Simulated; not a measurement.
Computed results, one entry a study.

```
Rh (Rhodium, Fm-3m): thermal expansion from first principles
1.0
     0.00000    1.88973    1.88973
     1.88973    0.00000    1.88973
     1.88973    1.88973    0.00000
Rh
1
Direct
  0.00000 0.00000 0.00000
# method: DFT PBEsol, scalar-relativistic, plane waves, PAW
# program: unnamed code
# settings of one run: cutoff 550 eV, 20×20×20 k-mesh, Methfessel-Paxton occupations, smearing width 0.2 eV, search for lower states off, highest temperature 1200 K, menu sort converge, 4×4×4 q-mesh, PAW set soft 2
# cost: 7 runs, 1.8 h in all on 4 threads of Arm Neoverse V2, shared host (the runs of this entry)
# notes: The database entry behind the starting cell differs from later determinations by our own check (an axis about 0.2 % short against later determinations). The program’s warnings: thermal expansion settings. C_P at room temperature is 99 % of the classical 3R an atom. In this metal the study includes the electrons’ free energy, which adds a term that grows with temperature, so the heat capacities need not level off at 3R.
# settings of these figures: PBEsol, 550 eV, k 20×20×20, q 4×4×4
# volume expansion coefficient at 298 K: 24.25 1e-6/K
# C_P at 298 K: 24.72 J/mol-atom/K
# entropy at 298 K: 31.55 J/mol-atom/K
# isothermal bulk modulus at 298 K: 283.1 GPa
# Grüneisen parameter at 298 K: 2.314
# volume at 298 K: 13.60 Å³/atom
# principal linear expansion coefficients at 298 K: 8.084, 8.084, 8.084 1e-6/K
```

[Logs are printed without paths, hosts, clocks, repeated set-up lines and the standing remarks that a program may print on its own settings, such as how far it seeks lower states.]

[Hosts, paths, dates, database ids (printed as entryN), source tags and the programs' standing remarks are cut or masked in the printed files.]

[A step with changed settings may run another functional than the one named; its input shows which.]
